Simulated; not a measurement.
# Band gap of BiOCl (P4/nmm) from density functionals to GW, part 2 of 3

Wanted: a ladder of band gaps for BiOCl (P4/nmm), from density functionals to G0W0.

Density functionals, hybrids and G0W0, plane waves, PAW. Known limits of the many-body steps: finite bands, screening cutoff and k mesh; no spin-orbit coupling in G0W0.

So far. Step 5 (r2SCAN on the 6×6×4 mesh): Over mesh and listed points the gap is 3.041 eV, from k = (0.000, 0.400, 0.500) to k = (0.000, 0.000, 0.500). The least direct gap found is 3.470 eV, at k = (0.000, 0.000, 0.500). On the 6×6×4 mesh alone the same run gives 3.089 eV, so that mesh misses an edge of r2SCAN: 3.089 − 3.041 = +0.048 eV. r2SCAN against PBE: 3.041 − 2.631 = +0.410 eV. The runs also differ in plane-wave cutoff (420 eV and 500 eV), so how much of this comes from the functional alone is not known.

In doubt: masses and optical values from hybrid runs of this build are listed as unsure (step 10), which bears on the screening that GW takes from such a start.

**7. PBE0 on the 4×4×2 mesh**

PBE0 mixes in a quarter of exact exchange at all distances.

This step: DFT, PBE0, plane waves, PAW.

input.yaml

```yaml
crystal:
  lattice:
    - [3.88551, 0.0, 0.0]
    - [0.0, 3.88551, 0.0]
    - [0.0, 0.0, 7.3489]
  atoms:
    - { symbol: Bi, position: [0.5, 0.0, 0.32904] }
    - { symbol: Bi, position: [0.0, 0.5, 0.67096] }
    - { symbol: Cl, position: [0.0, 0.5, 0.1472] }
    - { symbol: Cl, position: [0.5, 0.0, 0.8528] }
    - { symbol: O, position: [0.0, 0.0, 0.5] }
    - { symbol: O, position: [0.5, 0.5, 0.5] }
kpoints:
  mp_grid: { grid: [4, 4, 2] }
  band_path:
    path:
      - [0.0, 0.0, 0.0]
      - [0.0, 0.5, 0.0]
      - [0.5, 0.5, 0.0]
      - [0.0, 0.0, 0.5]
      - [0.0, 0.5, 0.5]
      - [0.5, 0.5, 0.5]
      - [0.0, 0.4, 0.5]
    npoints: 1
hamiltonian:
  xc: pbe0
scf:
  occupations: { method: fixed }
  n_extra_bands: 6
output:
  forces: true
  stress: true
  eigenvalues: true
  write_density: true
  write_potential: true
  elf: true
  volumetric_format: npy
```

Started as:

```
> dft run input.yaml --threads 3 --pin off --max-ram 64512MiB --backend cuda --events-out ev --progress --plain --runs-dir out --devices 1 --max-vram 24GiB  # rebuilt from the run's record
```

Numbers of over 12 decimals in the logs are rounded to 6 here.

Output:

```text
[...]
GPUs: using 1 of 1 available (devices: 1).
[...]
GPU FFT provider: cuFFT
GPU libraries: cuBLAS 13.8.1, cuFFT 12.4.0, cuSOLVER 12.3.2
Crystal: 6 atoms, lattice volume = 110.948 Å³
Basis set: ecut = 420 eV, 2177 PW (Γ), exchange–correlation on 54×54×100 points (8 copies of the dense FFT grid, shifted against one another)
[...]
--- Band table (eV; the first three rows and the last of 12) ---
  k-point 0: bands = [... 24 lower, 5.5081, 5.5081, 5.6219, 5.9994, 11.6964, 12.4119, 14.0817, 14.0817, ... 2 higher]
  k-point 1: bands = [... 24 lower, 5.8149, 5.8149, 6.2867, 6.3148, 11.1479, 11.6175, 14.1057, 14.1057, ... 2 higher]
  k-point 2: bands = [... 24 lower, 5.5524, 6.0552, 6.4333, 6.4339, 13.0172, 13.4168, 13.5374, 13.7484, ... 2 higher]
  k-point 11: bands = [... 24 lower, 5.1251, 5.1251, 5.8301, 5.8301, 13.1494, 13.1494, 14.9536, 14.9536, ... 2 higher]
[key lines of the parts left out:]
Free energy (F): -28091.856123 eV
Fermi energy:    6.757223 eV
P = ⅓ Tr σ = 0.3717 GPa (3.717 kbar)
```

Wall time 18 s (1 × NVIDIA H100 80GB HBM3 (shared by 3 runs) with 3 threads of AMD EPYC 7R13 (Zen 3), shared host); peak memory 1.9 GiB; 28 s of CPU time.

This step gave:

* gap: 4.285 eV
* valence top at: k = (0.000, 0.400, 0.500)
* conduction bottom at: Z
* least direct gap: 4.833 eV
* exact-exchange fraction: 0.25

Over mesh and listed points the gap is 4.285 eV, from k = (0.000, 0.400, 0.500) to k = (0.000, 0.000, 0.500). The least direct gap found is 4.833 eV, at k = (0.000, 0.000, 0.500). On the 4×4×2 mesh alone the same run gives 4.391 eV, so that mesh misses an edge of PBE0: 4.391 − 4.285 = +0.106 eV. PBE0 against HSE06: 4.285 − 3.598 = +0.687 eV, with the same mesh, files and cutoff, and both edges at the same k points. The program's warnings for this run: stress exchange threshold loose; stress scf threshold loose.

**8. DDH-PBE0 on the 4×4×2 mesh**

The input asks for a share of exact exchange of one over the crystal's ε∞, which the program works out first.

This step: DFT, dielectric-dependent PBE0 (fraction 1/eps_inf of PBE), plane waves, PAW.

Changes to input.yaml since step 7:

```diff
@@ -12,2 +12,3 @@
     - { symbol: O, position: [0.5, 0.5, 0.5] }
+  host: atoms
 kpoints:
@@ -25,3 +26,6 @@
 hamiltonian:
-  xc: pbe0
+  xc:
+    exchange: pbe
+    correlation: pbe
+    exx: { coeff: inverse_dielectric }
 scf:
```

Output:

```text
[...]
the fraction of exact exchange is that of a crystal of Bi2Cl2O2
GPUs: using 1 of 1 available (devices: 1).
[...]
a weight of exact exchange comes from the crystal, and the text's number only plans the run
Solving k-mesh 4×4×2 for the fraction of exact exchange
[...]
--- Band table (eV; the first three rows and the last of 12) ---
  k-point 0: bands = [... 24 lower, 5.9752, 5.9752, 6.0824, 6.4071, 11.4727, 12.1847, 13.8145, 13.8145, ... 2 higher]
  k-point 1: bands = [... 24 lower, 6.2677, 6.2677, 6.7235, 6.7345, 10.9434, 11.3946, 13.8367, 13.8367, ... 2 higher]
  k-point 2: bands = [... 24 lower, 6.0077, 6.5130, 6.8245, 6.8455, 12.7728, 13.1576, 13.2795, 13.4927, ... 2 higher]
  k-point 11: bands = [... 24 lower, 5.6042, 5.6042, 6.3350, 6.3350, 12.9066, 12.9066, 14.6416, 14.6416, ... 2 higher]
[key lines of the parts left out:]
Free energy (F): -28090.973193 eV
Fermi energy:    7.135691 eV
P = ⅓ Tr σ = 1.6278 GPa (16.278 kbar)
```

The job ended after 25 s (1 × NVIDIA H100 80GB HBM3 (shared by 3 runs) with 3 threads; peak memory 2 GiB).

Numbers from this step:

| Quantity | Value |
| --- | --- |
| gap | 3.707 eV |
| valence top at | k = (0.000, 0.400, 0.500) |
| conduction bottom at | Z |
| least direct gap | 4.209 eV |
| exact-exchange fraction | 0.1648 |

Over mesh and listed points the gap is 3.707 eV, from k = (0.000, 0.400, 0.500) to k = (0.000, 0.000, 0.500). The least direct gap found is 4.209 eV, at k = (0.000, 0.000, 0.500). On the 4×4×2 mesh alone the same run gives 3.808 eV, so that mesh misses an edge of DDH-PBE0: 3.808 − 3.707 = +0.101 eV. DDH-PBE0 against PBE0: 3.707 − 4.285 = −0.578 eV, with the same mesh, files and cutoff, and both edges at the same k points. The program's warnings for this run: stress exchange threshold loose; stress scf threshold loose.

**9. G0W0@PBE, 4×4×2 mesh, 712 empty bands, screening to 200 eV**

G0W0 replaces the xc potential by a self-energy built once from the orbitals of the start. Levels are corrected in the window of bands that the input names, at points of the mesh.

This step: G0W0 on PBE, plane waves, PAW.

input.yaml

```yaml
crystal:
  lattice:
    - [3.88551, 0.0, 0.0]
    - [0.0, 3.88551, 0.0]
    - [0.0, 0.0, 7.3489]
  atoms:
    - { symbol: Bi, position: [0.5, 0.0, 0.32904] }
    - { symbol: Bi, position: [0.0, 0.5, 0.67096] }
    - { symbol: Cl, position: [0.0, 0.5, 0.1472] }
    - { symbol: Cl, position: [0.5, 0.0, 0.8528] }
    - { symbol: O, position: [0.0, 0.0, 0.5] }
    - { symbol: O, position: [0.5, 0.5, 0.5] }
kpoints:
  mp_grid: { grid: [4, 4, 2] }
hamiltonian:
  xc: pbe
scf:
  occupations: { method: fixed }
gw:
  n_empty_bands: 712
  ecut_chi: 200.0
  qp_bands: [v2, c2]
  qp_kpoints: band_edges
  screening: { model: contour_deformation }
```

Output:

```text
GPUs: using 1 of 1 available (devices: 1).
[...]
GPU FFT provider: cuFFT
GPU libraries: cuBLAS 13.8.1, cuFFT 12.4.0, cuSOLVER 12.3.2
Crystal: 6 atoms, lattice volume = 110.948 Å³
Basis set: ecut = 420 eV, 2177 PW (Γ)
Bands: 34, of which v1, the nominal top of the filled ones, is band 28 counted from 1 (27 counted from 0)
Symmetry: 16 space group operations
[...]
k-points: 12 of 32
[...]
1    30     10.9879    -9.4308    -3.9924   -13.6020  0.8164    11.1671    11.1667  root
[...]
11    27      7.2835   -26.1965     4.4287   -21.2742  0.7253     6.7861     6.7899  root
    11    28      7.2835   -26.1965     4.4287   -21.2742  0.7253     6.7861     6.7899  root
    11    29     12.4544   -12.0627    -3.9015   -16.3041  0.7943    12.7954    12.7943  root
    11    30     12.4544   -12.0627    -3.9015   -16.3041  0.7943    12.7954    12.7943  root
[key lines of the parts left out:]
SCF converged after 6 iterations
Free energy (F): -28089.400458 eV
Fermi energy:    7.855748 eV
```

Wall time 17 s (1 × NVIDIA H100 80GB HBM3 (shared by 3 runs) with 3 threads); peak memory 2.4 GiB.

This step gave:

```yaml
bands_summed: 740
rpa_eps_infinity_on_this_mesh_eigenvalues: 4.965, 6.246, 6.246
plane_waves_in_the_screening_matrix: 741
g0w0_gap_over_the_corrected_points: 3.737 eV
k_of_the_valence_top: 0, 0.25, -0.5
k_of_the_conduction_bottom: 0, 0, -0.5
starting_gap_on_the_mesh: 2.718 eV
z_at_the_valence_top: 0.7533
z_at_the_conduction_bottom: 0.8139
least_direct_g0w0_gap_over_the_corrected_points: 3.898 eV
```

Over all 12 irreducible mesh points the G0W0 gap is 3.737 eV, from k = (0.000, 0.250, -0.500) to k = (0.000, 0.000, -0.500). The PBE gap of this run on the mesh is 2.718 eV. Other states bound it: the two that bound the G0W0 gap lie 2.789 eV apart in PBE, so state for state the correction is 3.737 − 2.789 = +0.948 eV, while gap against gap it is 3.737 − 2.718 = +1.019 eV.

**10. G0W0@HSE06, 4×4×2 mesh, 712 empty bands, screening to 200 eV**

This step: G0W0 on HSE06, plane waves, PAW.

Changes to input.yaml since step 9:

```diff
@@ -15,3 +15,3 @@
 hamiltonian:
-  xc: pbe
+  xc: hse06
 scf:
```

Output:

```text
GPUs: using 1 of 1 available (devices: 1).
[...]
GPU FFT provider: cuFFT
GPU libraries: cuBLAS 13.8.1, cuFFT 12.4.0, cuSOLVER 12.3.2
Crystal: 6 atoms, lattice volume = 110.948 Å³
Basis set: ecut = 420 eV, 2177 PW (Γ)
Bands: 34, of which v1, the nominal top of the filled ones, is band 28 counted from 1 (27 counted from 0)
Symmetry: 16 space group operations
[...]
k-points: 12 of 32
[...]
1    29     10.8175    -9.4687    -3.6295   -13.2368  0.8374    10.9563    10.9561  root
     1    30     11.2837    -9.1300    -3.9030   -13.1136  0.8392    11.3643    11.3643  root
[...]
10    27      6.2943   -21.5969     2.6473   -18.4576  0.7809     5.7993     5.8022  root
    10    28      6.2943   -21.5969     2.6473   -18.4576  0.7809     5.7993     5.8022  root
    10    29     12.3882   -10.4225    -3.8013   -14.4370  0.8286    12.6018    12.6014  root
    10    30     12.3882   -10.4225    -3.8013   -14.4370  0.8286    12.6018    12.6014  root
[key lines of the parts left out:]
Free energy (F): -28097.419242 eV
Fermi energy:    7.120387 eV
```

Wall time 64 s (1 × NVIDIA H100 80GB HBM3 (shared by 3 runs) with 3 threads); peak memory 2.6 GiB; 72 s of CPU time.

Numbers from this step:

- bands summed: 740
- RPA ε∞ on this mesh (eigenvalues): 4.070, 4.969, 4.969
- plane waves in the screening matrix: 741
- G0W0 gap over the corrected points: 4.275 eV
- k of the valence top: 0, -0.5, 0
- k of the conduction bottom: 0, 0, -0.5
- starting gap on the mesh: 3.697 eV
- Z at the valence top: 0.7918
- Z at the conduction bottom: 0.8374
- least direct G0W0 gap over the corrected points: 4.447 eV

Over 10 of 12 irreducible mesh points the G0W0 gap is 4.275 eV, from k = (0.000, -0.500, 0.000) to k = (0.000, 0.000, -0.500). The HSE06 gap of this run on the mesh is 3.697 eV. The two states that bound the G0W0 gap lie that far apart at the start, so the correction of the gap is 4.275 − 3.697 = +0.578 eV. G0W0@HSE06 against G0W0@PBE with 740 bands: 4.275 − 3.737 = +0.538 eV. Mesh, set of files and cutoffs are the same, but the valence top lies at another k point, so this need not be the shift of one pair of states.

**11. G0W0@LDA, 4×4×2 mesh, 712 empty bands, screening to 200 eV**

This step: G0W0 on LDA, plane waves, PAW.

Changes to input.yaml since step 10:

```diff
@@ -15,3 +15,3 @@
 hamiltonian:
-  xc: hse06
+  xc: lda
 scf:
```

Output:

```text
GPUs: using 1 of 1 available (devices: 1).
[...]
GPU FFT provider: cuFFT
GPU libraries: cuBLAS 13.8.1, cuFFT 12.4.0, cuSOLVER 12.3.2
Crystal: 6 atoms, lattice volume = 110.948 Å³
Basis set: ecut = 420 eV, 2177 PW (Γ)
Bands: 34, of which v1, the nominal top of the filled ones, is band 28 counted from 1 (27 counted from 0)
Symmetry: 16 space group operations
[...]
k-points: 12 of 32
[...]
1    30     10.4306    -9.5404    -4.0734   -14.2123  0.8143    11.0326    11.0292  root
[...]
11    27      6.9270   -26.1275     4.3646   -21.4107  0.7225     6.5728     6.5748  root
    11    28      6.9270   -26.1275     4.3646   -21.4107  0.7225     6.5728     6.5748  root
    11    29     12.0294   -12.2410    -3.9767   -16.8096  0.7903    12.6251    12.6213  root
    11    30     12.0294   -12.2410    -3.9767   -16.8096  0.7903    12.6251    12.6213  root
[key lines of the parts left out:]
SCF converged after 7 iterations
Free energy (F): -27373.159735 eV
Fermi energy:    7.520125 eV
```

It took 18 s on 1 × NVIDIA H100 80GB HBM3 (shared by 3 runs) with 3 threads; peak memory 2.4 GiB.

Numbers from this step:

```
bands summed                                    : 740
RPA ε∞ on this mesh (eigenvalues)               : 5.282, 6.607, 6.607
plane waves in the screening matrix             : 741
G0W0 gap over the corrected points              : 3.766 eV
k of the valence top                            : 0, 0.25, -0.5
k of the conduction bottom                      : 0, 0, -0.5
starting gap on the mesh                        : 2.570 eV
Z at the valence top                            : 0.7502
Z at the conduction bottom                      : 0.8110
least direct G0W0 gap over the corrected points : 3.943 eV
```

Over all 12 irreducible mesh points the G0W0 gap is 3.766 eV, from k = (0.000, 0.250, -0.500) to k = (0.000, 0.000, -0.500). The LDA gap of this run on the mesh is 2.570 eV. Other states bound it: the two that bound the G0W0 gap lie 2.667 eV apart in LDA, so state for state the correction is 3.766 − 2.667 = +1.099 eV, while gap against gap it is 3.766 − 2.570 = +1.196 eV. G0W0@LDA against G0W0@PBE with 740 bands: 3.766 − 3.737 = +0.029 eV, with the same mesh, files and cutoffs, and both edges at the same k points.

[end of part 2 of 3]

[Paths, hosts, dates, memory and timing lines, banners, echoed tables and standing remarks are left out of the program output.]

[Logs are printed without paths, hosts, clocks, repeated set-up lines and the standing remarks that a program may print on its own settings, such as how far it seeks lower states.]

[Runs of the session that timed out or met a known fault of the program may be left out.]

[Cells called generated may have been cut or substituted from an entry of the Crystallography Open Database or the Materials Project.]

[Hosts, paths, dates, database ids (printed as entryN), source tags and the programs' standing remarks are cut or masked in the printed files.]

[Where an RPA ε∞ is given, it is that of the G0W0 mesh and is not shown converged in it. Names of k-points follow the symmetry that the program found, which can be lower than the space group named. Band edges on a path are those of the sampled points; other points can move an edge, and change direct to indirect where valleys lie close.]

[Hybrid gaps are those of their k-mesh and are not shown converged in it.]
